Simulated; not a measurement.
# Charge state +1 of V_Na in NaCl (Fm-3m), part 2 of 2

Aim: the structure, spin and electronic states of V_Na in NaCl (Fm-3m) with charge +1. The model is a cell of 54 host atoms with 1 Na taken out.

Plane-wave PAW DFT, PBEsol; relaxation and single points of a defect supercell at fixed charge in a uniform background.

So far: The structure; Geometry, PBEsol.

### 3. Levels and charges at this geometry

Level of this step: plane-wave PAW DFT, PBEsol; single point of a charged defect supercell on the structure relaxed with PBEsol; PAW set soft_1.

The relaxed structure is kept and the sampling changed to a 2×2×2 shifted mesh. This run also reports how far each state near the gap is spread, and the spin density at the nuclei.

The sampling is now a 2×2×2 shifted mesh.

The input, qp1_M2.point/input.yaml:

```yaml
crystal:
  checkpoint: "../qp1_M2.relax.run"
  host: checkpoint
total_charge: 1
basis:
  ecutwfc: 420
  xc_grid: 2
hamiltonian:
  xc: pbesol
  pseudopotentials: { kind: paw, paw: { folder: soft_1 }, xc_functional: pbe }
kpoints:
  mp_grid: { grid: [2, 2, 2], shift: [0.5, 0.5, 0.5] }
magnetization:
  spin_polarized: true
  initial_magnetization: 2
  spin_locking: { lock_magnetization: hard }
scf:
  occupations: { method: fermi_dirac, width: 0.01 }
  max_iter: 60
output:
  forces: true
  eigenvalues: true
  charged_corrections:
    epsilon: 2.56
    static_epsilon: 6.02
    defect_position: [0.666667, 0.666667, 0.333333]
  eigenstates: { localisation: true }
  populations: true
  efg: {}
checkpoint:
  read: "../qp1_M2.relax.run"
  write: "../qp1_M2.point.run"
  compress: false
  write_wavefunctions: false
  write_every: 100000
```

Launch:

```
$ dft run input.yaml --threads 4 --pin off --max-ram 15073MiB --backend cpu --events-out ev --progress --plain --runs-dir out
```

Numbers of over 12 decimals in the logs are rounded to 6 here.

Output:

```text
[...]
crystal.checkpoint: the structure is that of <dir>, a `relax` run, at its step 4: its result, under pbesol at a charge of 1 e; 53 atoms read, 0 with a starting moment; crystal.structure_sha256 for this input is
[...]
Crystal: 53 atoms, lattice volume = 1186.628 Å³
Basis set: ecut = 420 eV, 23289 PW (Γ), exchange–correlation on 160×160×160 points (8 copies of the dense FFT grid, shifted against one another)
Bands: 265, of which v1, the nominal top of the filled ones, is band 211 counted from 1 (210 counted from 0)
Symmetry: 1 space group operations
[...]
k-points: 4 of 8 (time reversal used)
[...]
Stability of the state it starts from, as read at its close in the collinear treatment: not read negative (Ritz values of 1 − χ₀K, real part plus size of imaginary part, from 1.0 to 1.2, by its mixing steps under no symmetry); [...]
Starting moments: Σ|m| = 2 μB on 53 of 53 sites; this step starts from the density that it was given
[...]
iter 1 solved again at ethr=2.14e-5 eV; its pass at ethr=3.10e-3 eV (dr2=9.02e-2 eV) is discarded
SCF iter   1: F=—  HF=-67107.820560 eV  |F-HF|=—  |Δ(HF+E_count)|=         —  Δρ=2.41e-3 (↑1.52e-4 ↓2.41e-3)  dr2=1.02e-1  dr2_m=1.64e-2  M=2.000 μB ∫|m|=2.059 μB  β_m=0.30  ethr=2.14e-5  ⟨swp⟩=7.4  Hψ=13578  notcnv=0  defer=37
[...]
spin=Collinear: Kerker preconditioning applied to the charge; magnetization (m = ρ↑ − ρ↓) channel mixes plain (no charge-response kernel on spin).
SCF iter   2: F=—  HF=-67107.815657 eV  |F-HF|=—  |Δ(HF+E_count)|=   4.90e-3  Δρ=1.54e-3 (↑1.59e-4 ↓1.54e-3)  dr2=4.40e-2  dr2_m=6.78e-3  M=2.000 μB ∫|m|=2.055 μB  β_m=0.56  ethr=2.14e-5  ⟨swp⟩=2.4  Hψ=2319  notcnv=0  defer=23
[...]
SCF iter  15: F=-67107.811697 eV  HF=-67107.811697 eV  |F-HF|=3.41e-9  |Δ(HF+E_count)|=   1.14e-9  Δρ=3.90e-7 (↑1.48e-7 ↓3.90e-7)  dr2=7.73e-9  dr2_m=3.60e-10  M=2.000 μB ∫|m|=2.050 μB  ethr=4.31e-12  ⟨swp⟩=2.8  Hψ=4174  notcnv=0
SCF 1 converged in 15 iterations: F = -67107.811697 eV  dr2 = 7.73e-9
[...]
SCF converged after 15 iterations
[...]
Magnetization: 2.0000 μB (212.0000 up, 210.0000 down)
Absolute magnetization: 2.0507 μB (∫|ρ↑−ρ↓|, with the PAW one-centre terms)
[...]
Per-site moments (μB) at R_I (Å): [(0.00092619, 1.128071), (0.056223, 1.154790), (2.712682545021737e-6, 1.154773), [... 50 left out ...]
Free energy (F): -67107.811697 eV
[...]
Internal energy: -67107.797886 eV  (E = F + TS)
E sigma→0 (E₀):  -67107.804792 eV
Entropy (-TS):   -0.013810 eV (-0.261 meV/atom)
Fermi energy:    0.905366 (↑ 3.604964, ↓ 0.904168) eV
[...]
--- Forces (eV/Å), atoms counted from 1 ---
  atom   1  Na    -0.01090563    -0.01179166     0.01824151
  atom   2  Cl    -0.00707481    -0.00617540    -0.00325406
  [... 6 atoms left out ...]
  atom   9  Na    -0.00997892     0.01125442    -0.00027944
  [... 11 atoms left out ...]
  atom  21  Na     0.01135944    -0.01057457    -0.00053095
  [... 6 atoms left out ...]
  atom  28  Cl    -0.00553714    -0.00535675     0.01488385
  [... 3 atoms left out ...]
  atom  32  Cl    -0.00478961     0.01629952    -0.00552549
  [... 1 atom left out ...]
  atom  34  Cl    -0.01662827     0.00488429     0.00504127
  atom  35  Na     0.01048497    -0.00024085    -0.01089461
  [... 8 atoms left out ...]
  atom  44  Cl     0.01614616    -0.00484476    -0.00535360
  [... 1 atom left out ...]
  atom  46  Cl     0.00527142    -0.01553264     0.00517739
  atom  47  Na    -0.00016994     0.01072127    -0.01085457
  [... 2 atoms left out ...]
  atom  50  Cl     0.00463936     0.00509474    -0.01583763
  [... 3 atoms left out ...]
  max |Σ_I F_I| component: 2.02e-5 eV/Å
--- PAW observables at the nuclei: V_zz in 10²¹ V/m², potentials from the cell's mean, atoms counted from 1 ---
  [... 16 lines on atoms farther from the defect left out ...]
  atom   9  Na V_zz =    -0.042255   η = 0.6116   by run symmetry: allowed
            electrostatic potential = -975.084854 V   contact ρ = 5894.990175 e/Å³   contact ρ_s (e/Å³): all electrons -0.013053, valence -0.012473
  [... 22 lines on atoms farther from the defect left out ...]
  atom  21  Na V_zz =    -0.041409   η = 0.7020   by run symmetry: allowed
[...]
atom  28  Cl V_zz =    +3.197984   η = 0.1505   by run symmetry: allowed
[...]
atom  32  Cl V_zz =    +3.172890   η = 0.1513   by run symmetry: allowed
[...]
atom  34  Cl V_zz =    +3.176378   η = 0.1495   by run symmetry: allowed
[...]
atom  35  Na V_zz =    -0.042075   η = 0.5964   by run symmetry: allowed
[...]
atom  44  Cl V_zz =    +3.177685   η = 0.1509   by run symmetry: allowed
[...]
atom  46  Cl V_zz =    +3.189925   η = 0.1487   by run symmetry: allowed
[...]
atom  47  Na V_zz =    -0.041305   η = 0.6245   by run symmetry: allowed
[...]
atom  50  Cl V_zz =    +3.187581   η = 0.1483   by run symmetry: allowed
[...]
--- Charged-cell corrections in eV (Makov–Payne, q = +1.000 e, ε = 2.560 of the electrons, 6.020 with the ions) ---
[...]
E_corr1          = +0.767273  (monopole, q²α_M/2εL)
  F Makov-Payne    = n/a  (the rows are of the electrons' constant alone; dft place-levels tells what screens the charge)
[...]
--- Band table (eV; the first three rows and the last of 8) ---
[...]
[... further k-points left out ...]
--- Löwdin populations: 53 sites ---
  site symbol       q [e]    m [muB]
     0     Na      8.3134    -0.0016
     1     Cl      7.5997     0.0650
  [... 6 atoms left out ...]
     8     Na      8.3067    -0.0016
  [... 11 atoms left out ...]
    20     Na      8.3066    -0.0016
  [... 6 atoms left out ...]
    27     Cl      7.5374     0.1621
  [... 3 atoms left out ...]
    31     Cl      7.5378     0.1615
  [... 1 atom left out ...]
    33     Cl      7.5377     0.1616
    34     Na      8.3067    -0.0016
  [... 8 atoms left out ...]
    43     Cl      7.5377     0.1617
  [... 1 atom left out ...]
    45     Cl      7.5375     0.1619
    46     Na      8.3067    -0.0016
  [... 2 atoms left out ...]
    49     Cl      7.5376     0.1618
  [... 3 atoms left out ...]
  spilling = 0.002266 (of n_electrons = 422.000000)
```

The job ended after 2.4 min (4 threads of Intel Xeon Platinum 8559C (Emerald Rapids), shared host; peak memory 5.8 GiB).

The column dr2 measures how far the density is from self-consistency, as an energy; F and HF (Harris–Foulkes) agree once it is small.

Under PBEsol at a 2×2×2 shifted mesh the largest force component on this structure is 0.02 eV/Å.

States next to the filling edge at the first k-point, on the run's own zero (eigenstates.tsv). The participation number counts the atoms that a state is spread over, of 53; bands count from 0.

| spin | band | energy (eV) | occupation | participation | largest share on | share |
| --- | --- | --- | --- | --- | --- | --- |
| down | 204 | 0.741 | 1.00 | 23.7 | Cl34 | 0.06 |
| down | 205 | 0.794 | 1.00 | 25.6 | Cl40 | 0.06 |
| down | 206 | 0.794 | 1.00 | 25.5 | Cl53 | 0.07 |
| down | 207 | 0.814 | 1.00 | 21.0 | Cl34 | 0.07 |
| down | 208 | 0.900 | 0.61 | 10.6 | Cl44 | 0.17 |
| down | 209 | 0.900 | 0.61 | 10.5 | Cl28 | 0.18 |
| down | 210 | 0.968 | 0.00 | 24.4 | Cl34 | 0.08 |
| down | 211 | 0.968 | 0.00 | 24.4 | Cl28 | 0.07 |
| down | 212 | 6.331 | 0.00 | 52.3 | Na3 | 0.02 |
| down | 213 | 7.564 | 0.00 | 52.6 | Na25 | 0.02 |
| down | 214 | 8.051 | 0.00 | 49.0 | Cl48 | 0.03 |
| up | 206 | 0.712 | 1.00 | 21.2 | Cl44 | 0.10 |
| up | 207 | 0.737 | 1.00 | 30.2 | Cl34 | 0.04 |
| up | 208 | 0.768 | 1.00 | 27.8 | Cl50 | 0.05 |
| up | 209 | 0.769 | 1.00 | 27.8 | Cl34 | 0.06 |
| up | 210 | 0.884 | 1.00 | 29.7 | Cl24 | 0.04 |
| up | 211 | 0.884 | 1.00 | 29.7 | Cl34 | 0.04 |
| up | 212 | 6.319 | 0.00 | 52.3 | Na3 | 0.02 |
| up | 213 | 7.551 | 0.00 | 52.7 | Na25 | 0.02 |
| up | 214 | 8.036 | 0.00 | 49.1 | Cl48 | 0.03 |
| up | 215 | 8.037 | 0.00 | 49.2 | Cl10 | 0.03 |
| up | 216 | 8.050 | 0.00 | 48.3 | Cl6 | 0.05 |

Löwdin populations of the atoms near the centre, and their excess over far atoms of the same element, which can also hold differences between inequivalent host sites (the log counts sites from 0):

| atom | distance from the centre (Å) | electrons | excess |
| --- | --- | --- | --- |
| Cl28 | 2.89 | 7.537 | -0.068 |
| Cl34 | 2.90 | 7.538 | -0.067 |
| Cl46 | 2.90 | 7.538 | -0.068 |
| Cl32 | 2.90 | 7.538 | -0.067 |
| Cl44 | 2.90 | 7.538 | -0.067 |
| Cl50 | 2.91 | 7.538 | -0.067 |
| Na35 | 3.91 | 8.307 | -0.004 |
| Na47 | 3.91 | 8.307 | -0.004 |

The largest moments in the atoms' spheres: Cl28 0.14, Cl46 0.14, Cl50 0.14, Cl44 0.13, Cl34 0.13, Cl32 0.13 μB.

Contact couplings A = (2/3) μ0 ge μB gN μN ρs / (2S h), for each element's most abundant magnetic isotope:

| atom | isotope | distance from the centre (Å) | contact spin density (e/Å³) | A (MHz) |
| --- | --- | --- | --- | --- |
| Cl28 | 35Cl | 2.89 | 0.0401 | 1.3 |
| Cl46 | 35Cl | 2.90 | 0.0400 | 1.3 |
| Cl50 | 35Cl | 2.91 | 0.0400 | 1.3 |
| Cl34 | 35Cl | 2.90 | 0.0399 | 1.3 |
| Cl44 | 35Cl | 2.90 | 0.0399 | 1.3 |
| Cl32 | 35Cl | 2.90 | 0.0399 | 1.3 |
| Na11 | 23Na | 5.63 | -0.0136 | -1.2 |
| Na29 | 23Na | 5.63 | -0.0136 | -1.2 |
| Na23 | 23Na | 5.63 | -0.0136 | -1.2 |
| Na1 | 23Na | 5.64 | -0.0136 | -1.2 |

From the caveats of place-levels on the PBEsol run of this state at a 2×2×2 shifted mesh, each cut to its opening words:

- charge +1 (2 μB): it parts from the run at its places by a charge that spreads by about 3.4 Å along one vector (1.7 Å or more is wide), by its potential at epsilon 2.56, taken [...]
- charge +1 (2 μB): a band-filling correction moves a carrier to the host's band edge, which changes its energy by -0.187 eV
- charge +1 (2 μB): its alignment with the host at atomic sites is doubtful: the cell is too small to show whether the defect's potential has decayed: take a larger one

### 4. Outcome

```
charge                                                                 : +1
total moment                                                           : 2.00 μB, locked in the input
energy gained in the first finished relaxation of this state as set up : 0.22 eV, from the randomly displaced start
largest displacement from the ideal sites                              : 0.10 Å
atoms nearest to the centre                                            : Cl 2.89, Cl 2.90, Cl 2.90, Cl 2.90, Cl 2.90, Cl 2.91 Å
states at the filling edge                                             : filled in part
largest moment in an atom's sphere                                     : 0.14 μB on Cl28; 5 others come within a tenth of that
```

In words: At charge +1 the cell relaxes by 0.22 eV from its start (a figure that depends in part on that start) in its first finished relaxation; after the last one (PBEsol) atoms stand up to 0.10 Å from the ideal sites. place-levels (PBEsol) holds charge +1 at 2 μB (lowest) and 0 μB (0.00 eV over the lowest), and puts (+1/0) at 0.00 eV (with band filling) above the valence top, with a gap of 5.01 eV. The energy fell by 0.218 eV from the randomly displaced start; against the sites as typed, Cl44 ends farthest off, by 0.10 Å, once the mean shift is taken out. Against a neutral run at the same places, place-levels reads the difference in charge as wide (3.43 Å where it is widest against the cell, wide from 1.68 Å); the carrier so read can be that of either run. Under PBEsol at a 2×2×2 shifted mesh, some levels at the filling edge are filled in part, under a smearing of 0.01 eV. Under PBEsol at a 2×2×2 shifted mesh, the place-levels run that reads this state adds a band-filling term of -0.19 eV, which it does where it finds carriers beyond a band edge of the host. Under PBEsol the spin or a carrier reads as spread out; as far as it is, those hyperfine couplings shrink as the cell grows and aren't those of a centre alone. Limits: PBEsol makes the gap too small and tends to spread out bound carriers.

[Logs are printed without paths, hosts, clocks, repeated set-up lines and the standing remarks that a program may print on its own settings, such as how far it seeks lower states.]

[Hosts, paths, dates, database ids (printed as entryN), source tags and the programs' standing remarks are cut or masked in the printed files.]

[A defect's name tells the site on which it was built; relaxed atoms can leave that site.]

[For some hosts the program warned that the k-mesh of the response run may be too coarse for force constants and the static dielectric constant; such warnings are not shown here.]
